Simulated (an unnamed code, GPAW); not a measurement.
**Energy-loss spectra of Ga2SeO (model structure) at finite momentum**

What would EELS show for Ga2SeO (model structure) at finite q? The cell was made here by substitution or stacking, whether or not such a phase is known. The cell is first relaxed with the unnamed code.

Program: GPAW 26.7.0. Level of theory: DFT, PBE, plane-wave PAW (GPAW data sets), scalar-relativistic, RPA, finite momentum transfer. Results are calculated unless marked as measured.

This is a report of a sequence of runs, with most program output left out.

### 1. Starting point

The cell holds 4 atoms: 1 Se, 2 Ga and 1 O. Cell: a = 3.448 Å, b = 3.448 Å, c = 32.521 Å, α = 90.0°, β = 90.0°, γ = 120.0°. All S replaced by O in a single layer of Ga2SeS. Vacuum lies along c. The height across the vacuum is the one that the program set for its solve, not the one typed.

### 2. Relaxation

Spectra hang on bond lengths, so the cell is first brought to its minimum.

This step: DFT, PBE, plane-wave PAW, default files, scalar-relativistic, relaxation (unnamed code).

input.yaml reads:

```yaml
crystal:
  lattice:
    - [3.4482511101, 2.9e-09, 0.0]
    - [-1.7241255575, 2.9862730585, 0.0]
    - [0.0, 0.0, 20.71316188]
  atoms:
    - { symbol: Se, position: [0.0, 0.0, 0.39474257] }
    - { symbol: Ga, position: [0.6666666667, 0.3333333333, 0.55916283] }
    - { symbol: Ga, position: [0.6666666667, 0.3333333333, 0.44870689] }
    - { symbol: O, position: [0.0, 0.0, 0.60525743] }
  periodic: [true, true, false]
kpoints:
  mp_grid: { grid: [8, 8, 1] }
scf:
  occupations: { method: fermi_dirac, width: 0.05 }
hamiltonian:
  xc: pbe
output:
  forces: true
  stress: true
  write_density: true
  write_potential: true
  elf: true
  volumetric_format: npy
relax:
  f_tol: 0.02
  max_steps: 50
  cell: {}
```

On the command line:

```sh
$ dft run input.yaml --threads 1 --pin off --max-ram 4096MiB --backend cpu --events-out ev --progress --plain --runs-dir out
```

Elapsed: 45 s, on 1 thread of Arm Neoverse V2, shared host; peak memory 0.51 GiB.

With the open boundary the program solves in a cell lengthened to 32.5 Å along the normal; volumes below are of that cell.

The steps of the relaxation:

| step | energy less that of the first step (eV) | largest force component (eV/Å) | volume (Å³) |
| --- | --- | --- | --- |
| 1 | 0.0000 | 4.4941 | 334.88 |
| 2 | -0.9689 | 0.8674 | 340.97 |
| 3 | -1.0079 | 0.1739 | 337.05 |
| 4 | -1.0095 | 0.0294 | 337.45 |
| 5 | -1.0095 | 0.0017 | 337.71 |
| 6* | -1.0103 | 0.0017 | 337.71 |

Relaxation steps marked * repeat the geometry before them on a plane-wave basis chosen anew for their cell, so energy and pressure can jump there.

The run keeps the 6 symmetry operations that it works with, so distortions that break them were not tested.

| cell as run | before | after | change |
| --- | --- | --- | --- |
| a (Å) | 3.448 | 3.463 | +0.4 % |
| b (Å) | 3.448 | 3.463 | +0.4 % |

The atoms that moved most (Å, along periodic axes as changes of fractional coordinates times the final cell, across vacuum about the mean position):

| atom | dx | dy | dz | length |
| --- | --- | --- | --- | --- |
| Ga2 | 0.000 | 0.000 | 0.260 | 0.260 |
| O4 | 0.000 | 0.000 | -0.172 | 0.172 |
| Se1 | 0.000 | 0.000 | -0.149 | 0.149 |
| Ga3 | 0.000 | 0.000 | 0.061 | 0.061 |

The relaxed structure:

```cif
data_structure
_symmetry_space_group_name_H-M 'P 1'
_symmetry_Int_Tables_number 1
_cell_length_a 3.4628
_cell_length_b 3.4628
_cell_length_c 32.5209
_cell_angle_alpha 90.000
_cell_angle_beta 90.000
_cell_angle_gamma 120.000
_cell_volume 337.71
loop_
_atom_site_label
_atom_site_type_symbol
_atom_site_fract_x
_atom_site_fract_y
_atom_site_fract_z
_atom_site_occupancy
Se1 Se 0.00000 0.00000 0.24684 1
Ga2 Ga 0.66667 0.33333 0.36414 1
Ga3 Ga 0.66667 0.33333 0.28766 1
O4 O 0.00000 0.00000 0.38021 1
```

The relaxation ends with a largest force component of 0.0017 eV/Å.

### 3. Ground state

The self-consistent density comes first; it also tells whether there is a gap, which decides the occupations and the need for a Drude term.

This step: DFT, PBE, plane-wave PAW (GPAW data sets), scalar-relativistic, ground state (GPAW 26.7.0).

The cell differs from the one that the last finished run ended in (c 32.521 → 20.713 Å).

gs.py reads:

```python
from ase import Atoms
from ase.dft.bandgap import bandgap
from gpaw import GPAW, PW, FermiDirac

atoms = Atoms(['Se', 'Ga', 'Ga', 'O'],
              cell=[[3.462786737600, 0.000000002893, 0.000000000000],
                    [-1.731393371306, 2.998861281203, 0.000000000000],
                    [0.000000000000, 0.000000000000, 20.713161880000]],
              scaled_positions=[[0.000000000000, 1.000000000000, 0.395298104600],
                                [0.666666666667, 0.333333333333, 0.579468193600],
                                [0.666666666667, 0.333333333333, 0.459385556700],
                                [0.000000000000, 1.000000000000, 0.604701895400]],
              pbc=[True, True, False])
atoms.calc = GPAW(mode=PW(400), xc='PBE', kpts={'size': (7, 7, 1), 'gamma': True},
                  occupations=FermiDirac(0.05), maxiter=150, txt='gs.txt')
print('energy (eV)', atoms.get_potential_energy())
print('Fermi level (eV)', atoms.calc.get_fermi_level())
print('valence electrons', atoms.calc.get_number_of_electrons())
print('gap (eV)', bandgap(atoms.calc, output=None)[0])
print('direct gap (eV)', bandgap(atoms.calc, direct=True, output=None)[0])
atoms.calc.write('gs.gpw')
```

On the command line:

```sh
$ OMP_NUM_THREADS=1 python gs.py
```

Read-outs, printed or worked out from the files:

* energy: -15.93 eV
* Fermi energy: -1.349 eV
* gap on the k-mesh: 0.3839 eV
* direct gap on the mesh: 0.3839 eV
* electrons: 18

There is a gap, 0.38 eV on this mesh (points off the mesh can give less).

### 4. Bands for the response

The response needs many more empty bands than the density does.

This step: DFT, PBE, plane-wave PAW (GPAW data sets), scalar-relativistic, bands at fixed density (GPAW 26.7.0).

nscf.py reads:

```python
from ase.dft.bandgap import bandgap
from gpaw import GPAW, FermiDirac

calc = GPAW('gs.gpw').fixed_density(kpts={'size': (24, 24, 1), 'gamma': True}, nbands=56, convergence={'bands': 50},
                                    occupations=FermiDirac(0.001), txt='nscf.txt')
print('gap (eV)', bandgap(calc, output=None)[0])
print('direct gap (eV)', bandgap(calc, direct=True, output=None)[0])
print('top band over the Fermi level (eV)', min(calc.get_eigenvalues(kpt=k)[49] for k in range(len(calc.get_ibz_k_points()))) - calc.get_fermi_level())
calc.write('full.gpw', mode='all')
```

On the command line:

```sh
$ OMP_NUM_THREADS=1 python nscf.py
```

### 5. Loss at finite momentum

At finite momentum transfer the loss function −Im 1/ε shows plasmons and single-particle transitions.

This step: DFT, PBE, plane-wave PAW (GPAW data sets), scalar-relativistic, RPA, finite momentum transfer (GPAW 26.7.0).

eels.py reads:

```python
import numpy as np
from gpaw.response.df import DielectricFunction

df = DielectricFunction('full.gpw', frequencies={'type': 'nonlinear', 'domega0': 0.03, 'omega2': 8},
                        ecut=50,
                        eta=0.05,
                        nbands=50,
                        truncation='2D',
                        txt='df.txt')
for i, q_c in enumerate([[0.0833333333, 0.0833333333, 0.0000000000], [0.2500000000, 0.2500000000, 0.0000000000], [0.5000000000, 0.5000000000, 0.0000000000]]):
    df.get_eels_spectrum(xc='RPA', q_c=np.array(q_c), filename=f'eels_{i}.csv')
```

On the command line:

```sh
$ OMP_NUM_THREADS=1 python eels.py
```

This step gave:

```
centre of weight of the strongest loss peak in the window : 14.66 eV
```

The loss function −Im 1/ε(q,E) has structure finer than the step of the table below, so its rows give means over 1 eV, whole bins alone (the curve runs from 0 to 19.0 eV). Peaks (eV: height): q = 0.30 Å⁻¹ 14.2: 1.05; q = 0.91 Å⁻¹ 15.0: 0.320, 18.0: 0.393; q = 1.81 Å⁻¹ 13.6: 0.157, 15.7: 0.187, 17.6: 0.175.

The momentum lies along (0.50, 0.87, 0.00); shown as far as the bands summed reach, 19 eV; for a sheet the height is as the program scales it. Loss function −Im 1/ε(q,E) against energy loss; means over each step:

| energy loss (eV) | q = 0.30 Å⁻¹ | q = 0.91 Å⁻¹ | q = 1.81 Å⁻¹ |
| --- | --- | --- | --- |
| 1 | 0.00760 | 4.3e-4 | 1.1e-4 |
| 2 | 0.0186 | 0.00779 | 7.7e-4 |
| 3 | 0.0600 | 0.0218 | 0.00475 |
| 4 | 0.0620 | 0.0317 | 0.00912 |
| 5 | 0.0818 | 0.0390 | 0.0203 |
| 6 | 0.135 | 0.0587 | 0.0312 |
| 7 | 0.171 | 0.0787 | 0.0412 |
| 8 | 0.273 | 0.110 | 0.0460 |
| 9 | 0.348 | 0.133 | 0.0565 |
| 10 | 0.437 | 0.168 | 0.0604 |
| 11 | 0.556 | 0.196 | 0.0714 |
| 12 | 0.568 | 0.189 | 0.0800 |
| 13 | 0.743 | 0.212 | 0.103 |
| 14 | 0.962 | 0.255 | 0.138 |
| 15 | 0.956 | 0.292 | 0.140 |
| 16 | 0.795 | 0.318 | 0.158 |
| 17 | 0.649 | 0.359 | 0.143 |
| 18 | 0.546 | 0.382 | 0.156 |

### 6. Outcome

| Item | Value |
| --- | --- |
| centre of weight of the strongest loss peak in the window (loss at finite momentum, q = 0.30 per Å) | 14.7 eV |

**Reading.** At q = 0.30 Å⁻¹ the loss function has distinct maxima near 10.2 eV, 11.4 eV, 14.2 eV and 15.0 eV. Heights and fine structure depend on the k-mesh and the broadening typed. The window ends at 19 eV, and stronger loss can lie above it. Excitons are missing, and the PBE gap shifts the onset of loss.

[Machine, clock and banner lines and Python warnings are left out of the logs.]

[Logs are printed without paths, hosts, clocks, repeated set-up lines and the standing remarks that a program may print on its own settings, such as how far it seeks lower states.]

[Hosts, paths, dates, database ids (printed as entryN), source tags and the programs' standing remarks are cut or masked in the printed files.]
